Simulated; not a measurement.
# Phonons of InTe (Fm-3m) against volume

Aim: how the phonons of InTe (Fm-3m) shift with volume, and the thermal expansion that follows.

Program: an electronic-structure code. Level of theory: DFT PBEsol, scalar-relativistic, plane waves, PAW; PAW set soft_1. Results are calculated unless marked as measured.

Report form: the programs' logs are mostly left out.

## Step 1: Starting point

The structure is cubic, space group Fm-3m (No. 225). Conventional cell: a = 6.157 Å, b = 6.157 Å, c = 6.157 Å, α = 90.00°, β = 90.00°, γ = 90.00°. Nearest to In lie 6 Te at 3.08 Å. Te has 6 In at 3.08 Å nearest. Farther neighbours and most contacts between anions are not listed.

## Step 2: Response at finite wavevector

The cell comes from relaxations at this level that are not shown. Stability and thermal properties need the whole zone. Linear response on a 4×4×4 q mesh gives force constants as far as a supercell of that size would.

The input, input.yaml:

```yaml
crystal:
  lattice:
    - [0.0, 3.0783970598, 3.0783970598]
    - [3.0783970598, 0.0, 3.0783970598]
    - [3.0783970598, 3.0783970598, 0.0]
  atoms:
    - { symbol: In, position: [0.0, 0.0, 0.0] }
    - { symbol: Te, position: [0.5, 0.5, 0.5] }
kpoints:
  mp_grid: { grid: [12, 12, 12] }
hamiltonian:
  xc: pbesol
  pseudopotentials: { kind: paw, paw: { folder: soft_1 }, xc_functional: pbe }
scf:
  occupations: { method: methfessel_paxton, width: 0.2 }
output:
  eigenvalues: true
phonons:
  method: dfpt
  qmesh: [4, 4, 4]
  temperatures: { t_max: 1000, t_step: 50 }
  qpath:
    path:
      - [[0.0, 0.0, 0.0], [0.5, 0.0, 0.5], [0.625, 0.25, 0.625]]
      - [[0.375, 0.375, 0.75], [0.0, 0.0, 0.0], [0.5, 0.5, 0.5], [0.5, 0.25, 0.75], [0.5, 0.0, 0.5]]
    npoints: 10
```

The run is started by

```
> dft run input.yaml --threads 4 --pin off --max-ram 10240MiB --backend cpu --events-out ev --progress --plain --runs-dir out
```

It took 4.5 min on 4 threads of Intel Xeon Platinum 8488C (Sapphire Rapids), shared host; peak memory 4.3 GiB.

This step gave:

```yaml
volume_per_atom: 29.17 Å³
gap_on_the_k_mesh: 0 eV
sum_rule_residual_before_enforcement: 7.78e-5 eV/Å²
lowest_frequency_on_the_path: 0 cm⁻¹
point_group: m-3m
highest_frequency_on_the_path_or_at_a_solved_wavevector: 124.6 cm⁻¹
mean_frequency: 82.8 cm⁻¹
debye_temperature_second_moment: 161 K
logarithmic_mean_frequency: 77.4 cm⁻¹
highest_optical_mode_at_the_zone_centre_no_lo_to_term: 91.42 cm⁻¹
lowest_optical_zone_centre_mode: 91.42 cm⁻¹
lowest_mode_on_the_q_mesh_acoustic_modes_at_gamma_apart: 30.93 cm⁻¹
zero_point_energy_per_atom: 15.39 meV
heat_capacity_at_300_k: 24.59 J/(mol atoms K)
vibrational_entropy_at_300_k: 49.85 J/(mol atoms K)
```

Frequencies (cm⁻¹) solved at each irreducible wavevector; negative means imaginary. Frequencies by wavevector, by row:

```csv
q in reciprocal lattice units,star,mode 1,mode 2,mode 3,mode 4,mode 5,mode 6
0 0 0,1,0,0,0,91.4,91.4,91.4
0 0 0.25,8,45.6,45.6,56.5,95.1,99.2,99.2
0 0 -0.5,4,83.9,83.9,89.4,91.2,91.2,121.8
0 0.25 0.25,6,30.9,30.9,93.3,98.9,98.9,101.6
0 0.25 -0.5,24,56.1,59.7,74,105.2,106.8,113.8
0 0.25 -0.25,12,42.2,83.9,88.9,94.4,107.6,108.1
0 -0.5 -0.5,3,32.4,32.4,47.1,102.7,102.7,124.6
0.25 -0.5 -0.25,6,43,43,86.6,93.5,113.4,113.4
```

Symmetry leaves 8 wavevectors to solve. The lowest mode among them, the acoustic zeros apart, lies at q = (0, 0.25, 0.25) and is real, 30.9 cm⁻¹.

## Step 3: Relaxing at another volume, volume ratio 0.97

The volume is scaled by 0.97 and held; symmetry leaves nothing to relax, so this is a single point. The modes can then be followed against volume.

input.yaml, the sections that differ from step 2:

```yaml
crystal:
  lattice:
    - [0.0, 3.0473000139, 3.0473000139]
    - [3.0473000139, 0.0, 3.0473000139]
    - [3.0473000139, 3.0473000139, 0.0]
  atoms:
    - { symbol: In, position: [0.0, 0.0, 0.0] }
    - { symbol: Te, position: [0.5, 0.5, 0.5] }
output:
  forces: true
  stress: true
  eigenvalues: true
# kpoints, hamiltonian, scf: as in step 2
# phonons: removed
```

The job ended after 2 s (4 threads; peak memory 0.46 GiB; 4.1 s of CPU time).

This step gave:

| Property | Result |
| --- | --- |
| pressure | 1.598 GPa |
| volume per atom | 28.30 Å³ |

The run ends at a pressure of 1.60 GPa.

## Step 4: Phonons at the other volume, volume ratio 0.97

The phonons are repeated at this volume on the same k and q meshes.

Edit input.yaml of step 3 so:

```diff
@@ -16,4 +16,11 @@
 output:
-  forces: true
-  stress: true
   eigenvalues: true
+phonons:
+  method: dfpt
+  qmesh: [4, 4, 4]
+  temperatures: { t_max: 1000, t_step: 50 }
+  qpath:
+    path:
+      - [[0.0, 0.0, 0.0], [0.5, 0.0, 0.5], [0.625, 0.25, 0.625]]
+      - [[0.375, 0.375, 0.75], [0.0, 0.0, 0.0], [0.5, 0.5, 0.5], [0.5, 0.25, 0.75], [0.5, 0.0, 0.5]]
+    npoints: 10
```

The job ended after 4.4 min (4 threads; peak memory 4.2 GiB; 17 min of CPU time).

Numbers from this step:

* sum-rule residual before enforcement: 8.49e-5 eV/Å²
* highest frequency on the path or at a solved wavevector: 134.5 cm⁻¹
* mean frequency: 88.5 cm⁻¹
* Debye temperature (second moment): 173 K
* logarithmic mean frequency: 82.2 cm⁻¹
* highest optical mode at the zone centre (no LO-TO term): 100.2 cm⁻¹
* lowest optical zone-centre mode: 100.2 cm⁻¹
* lowest mode on the q mesh (acoustic modes at Γ apart): 30.84 cm⁻¹
* zero-point energy per atom: 16.45 meV
* heat capacity at 300 K: 24.53 J/(mol atoms K)
* vibrational entropy at 300 K: 48.37 J/(mol atoms K)

Frequencies (cm⁻¹) solved at each irreducible wavevector; negative means imaginary. Frequencies by wavevector, by row:

```csv
q in reciprocal lattice units,star,mode 1,mode 2,mode 3,mode 4,mode 5,mode 6
0 0 0,1,0,0,0,100.2,100.2,100.2
0 0 0.25,8,49.2,49.2,62.9,103.7,106.9,106.9
0 0 -0.5,4,90.2,90.2,97.1,97.1,98.3,127.5
0 0.25 0.25,6,30.8,30.8,100.1,106.9,108.5,108.5
0 0.25 -0.5,24,58.9,62.6,76.2,114.8,115.1,122.8
0 0.25 -0.25,12,42.1,90,96,99.9,113.7,117.3
0 -0.5 -0.5,3,32.2,32.2,47.1,112.5,112.5,134.5
0.25 -0.5 -0.25,6,42.8,42.8,92.7,99.4,123.6,123.6
```

The highest optical mode at the zone centre (no LO-TO term) is 100.2 cm⁻¹, +8.8 cm⁻¹ against the base run.

## Step 5: Relaxing at another volume, volume ratio 1.03

The volume is scaled by 1.03 and held; symmetry leaves nothing to relax, so this is a single point. The modes can then be followed against volume.

input.yaml, the sections that differ from step 4:

```yaml
crystal:
  lattice:
    - [0.0, 3.1088782209, 3.1088782209]
    - [3.1088782209, 0.0, 3.1088782209]
    - [3.1088782209, 3.1088782209, 0.0]
  atoms:
    - { symbol: In, position: [0.0, 0.0, 0.0] }
    - { symbol: Te, position: [0.5, 0.5, 0.5] }
output:
  forces: true
  stress: true
  eigenvalues: true
  write_density: true
  write_potential: true
  elf: true
  volumetric_format: npy
# kpoints, hamiltonian, scf: as in step 4
# phonons: removed
```

Wall time 1.1 s (4 threads); peak memory 0.46 GiB.

This step gave:

| Property | Result |
| --- | --- |
| pressure | -1.317 GPa |
| volume per atom | 30.05 Å³ |

The run ends at a pressure of -1.32 GPa.

## Step 6: Phonons at the other volume, volume ratio 1.03

input.yaml, the sections that differ from step 5:

```yaml
output:
  eigenvalues: true
phonons:
  method: dfpt
  qmesh: [4, 4, 4]
  temperatures: { t_max: 1000, t_step: 50 }
  qpath:
    path:
      - [[0.0, 0.0, 0.0], [0.5, 0.0, 0.5], [0.625, 0.25, 0.625]]
      - [[0.375, 0.375, 0.75], [0.0, 0.0, 0.0], [0.5, 0.5, 0.5], [0.5, 0.25, 0.75], [0.5, 0.0, 0.5]]
    npoints: 10
# crystal, kpoints, hamiltonian, scf: as in step 5
```

Wall time 4.6 min (4 threads); peak memory 4.4 GiB.

Numbers from this step:

| Quantity | Value |
| --- | --- |
| sum-rule residual before enforcement | 1.15e-4 eV/Å² |
| highest frequency on the path or at a solved wavevector | 116.5 cm⁻¹ |
| mean frequency | 77.2 cm⁻¹ |
| Debye temperature (second moment) | 150 K |
| logarithmic mean frequency | 72.6 cm⁻¹ |
| highest optical mode at the zone centre (no LO-TO term) | 82.75 cm⁻¹ |
| lowest optical zone-centre mode | 82.75 cm⁻¹ |
| lowest mode on the q mesh (acoustic modes at Γ apart) | 30.89 cm⁻¹ |
| zero-point energy per atom | 14.35 meV |
| heat capacity at 300 K | 24.63 J/(mol atoms K) |
| vibrational entropy at 300 K | 51.42 J/(mol atoms K) |

Frequencies (cm⁻¹) solved at each irreducible wavevector; negative means imaginary. Frequencies by wavevector, by row:

```csv
q in reciprocal lattice units,star,mode 1,mode 2,mode 3,mode 4,mode 5,mode 6
0 0 0,1,0,0,0,82.8,82.8,82.8
0 0 0.25,8,42,42,49,87.5,91.7,91.7
0 0 -0.5,4,77.9,77.9,80.5,85.6,85.6,116.5
0 0.25 0.25,6,30.9,30.9,86.6,89.5,89.5,96.6
0 0.25 -0.5,24,53.4,56.8,71.9,95.8,98.8,105.1
0 0.25 -0.25,12,42.1,77.9,81.9,89,98.1,102.8
0 -0.5 -0.5,3,32.3,32.3,46.8,93.1,93.1,115.1
0.25 -0.5 -0.25,6,42.9,42.9,80.7,87.8,103.5,103.5
```

The highest optical mode at the zone centre (no LO-TO term) is 82.8 cm⁻¹, -8.7 cm⁻¹ against the base run.

## Step 7: Grüneisen parameters

The Grüneisen parameter of a mode is minus the logarithmic change of its frequency with volume, −d ln ω / d ln V; weighted by heat capacity it gives the expansion.

This step gave:

```yaml
bulk_modulus: 48.6 GPa
```

The phonon branches at the labelled points (cm⁻¹):

```csv
point,branch 1,branch 2,branch 3,branch 4,branch 5,branch 6
Γ,0,0,0,91,91,91
halfway,31,31,93,99,99,102
X,32,32,47,103,103,125
halfway,40,44,45,103,104,122
U,40,57,69,105,106,117
jump to K,40,57,69,105,106,117
halfway,37,68,74,98,100,104
Γ,0,0,0,91,91,91
halfway,46,46,56,95,99,99
L,84,84,89,91,91,122
halfway,60,65,92,98,108,114
W,43,43,87,94,113,113
halfway,40,43,58,102,106,120
X,32,32,47,103,103,125
```

The same for volume x 0.97:

```csv
point,branch 1,branch 2,branch 3,branch 4,branch 5,branch 6
Γ,0,0,0,100,100,100
X,32,32,47,112,112,134
U,39,59,72,114,114,127
K,39,59,72,114,114,127
Γ,0,0,0,100,100,100
L,90,90,97,97,98,128
W,43,43,93,99,124,124
X,32,32,47,112,112,134
```

The same for volume x 1.03:

```csv
point,branch 1,branch 2,branch 3,branch 4,branch 5,branch 6
Γ,0,0,0,83,83,83
X,32,32,47,93,93,115
U,40,54,67,96,97,107
K,40,54,67,96,97,107
Γ,0,0,0,83,83,83
L,78,78,80,86,86,116
W,43,43,81,88,104,104
X,32,32,47,93,93,115
```

Mode Grueneisen parameter -dln(w)/dln(V), modes matched by rank; at Γ the acoustic branches take the value of a neighbouring point of the path. The mode Grüneisen parameters at the labelled points ():

```csv
point,branch 1,branch 2,branch 3,branch 4,branch 5,branch 6
Γ,0.00,0.00,2.78,3.20,3.20,3.20
halfway,-0.05,-0.05,2.41,2.96,3.21,1.94
X,-0.05,-0.05,0.11,3.15,3.15,2.60
halfway,0.70,0.04,0.67,3.13,2.98,2.70
U,-0.04,1.50,1.13,2.90,2.71,2.82
jump to K,-0.04,1.50,1.13,2.90,2.71,2.82
halfway,-0.18,2.52,2.94,3.24,2.21,2.10
Γ,3.63,3.60,2.30,3.20,3.20,3.20
halfway,2.67,2.67,4.16,2.83,2.56,2.56
L,2.44,2.44,3.12,2.10,2.30,1.50
halfway,1.58,1.48,2.33,1.91,2.83,2.39
W,-0.04,-0.04,2.31,2.07,2.96,2.96
halfway,0.04,0.00,1.51,2.80,3.12,2.76
X,-0.05,-0.05,0.11,3.15,3.15,2.60
```

(dS/dlnV)/C_V. The thermodynamic Grueneisen parameter by temperature:

```csv
temperature (K),thermodynamic Grueneisen parameter
50,1.91
100,2.03
150,2.05
200,2.06
250,2.07
300,2.07
350,2.07
400,2.07
450,2.07
500,2.07
550,2.07
600,2.07
650,2.07
700,2.07
750,2.07
800,2.07
850,2.07
900,2.07
950,2.07
1000,2.07
```

Gamma C_V/(B V) at the static volume. Table of volume expansion by temperature:

```csv
temperature (K),volume expansion (1e-6/K)
50,35.3
100,52.3
150,56.7
200,58.3
250,59.1
300,59.5
350,59.8
400,60.0
450,60.1
500,60.2
550,60.2
600,60.3
650,60.3
700,60.4
750,60.4
800,60.4
850,60.4
900,60.4
950,60.4
1000,60.5
```

## Step 8: Summary of results

```yaml
bulk_modulus: 48.6 GPa
thermodynamic_grueneisen_parameter_at_300_k: 2.068
volume_expansion_at_300_k_estimated: 59.54 × 10⁻⁶ K⁻¹
```

**Reading.** By this estimate the volume grows by 59.5 × 10⁻⁶ per kelvin at 300 K. The highest optical mode at Γ goes from 100 to 83 cm⁻¹ as the cell grows, a Grüneisen parameter of 3.19. Mode parameters on the path run from -0.18 to 4.2, with a median of 2.4. Branches are matched by rank, so values near crossings are rough. The expansion is the Grüneisen estimate at the static volume, with the static bulk modulus. With no gap, or one that is small against the smearing, the frequencies hang on the k mesh and the smearing, most of all near Kohn anomalies. The phonon runs are without spin polarisation, although the cell has an odd electron count. Spin-orbit coupling is left out, which can matter for the heavy elements here. The PAW files were made for PBE and serve the other functionals too. A phonon run warned that its eigensolver left some bands unconverged in a pass.

[Logs are printed without paths, hosts, clocks, repeated set-up lines and the standing remarks that a program may print on its own settings, such as how far it seeks lower states.]

[Hosts, paths, dates, database ids (printed as entryN), source tags and the programs' standing remarks are cut or masked in the printed files.]
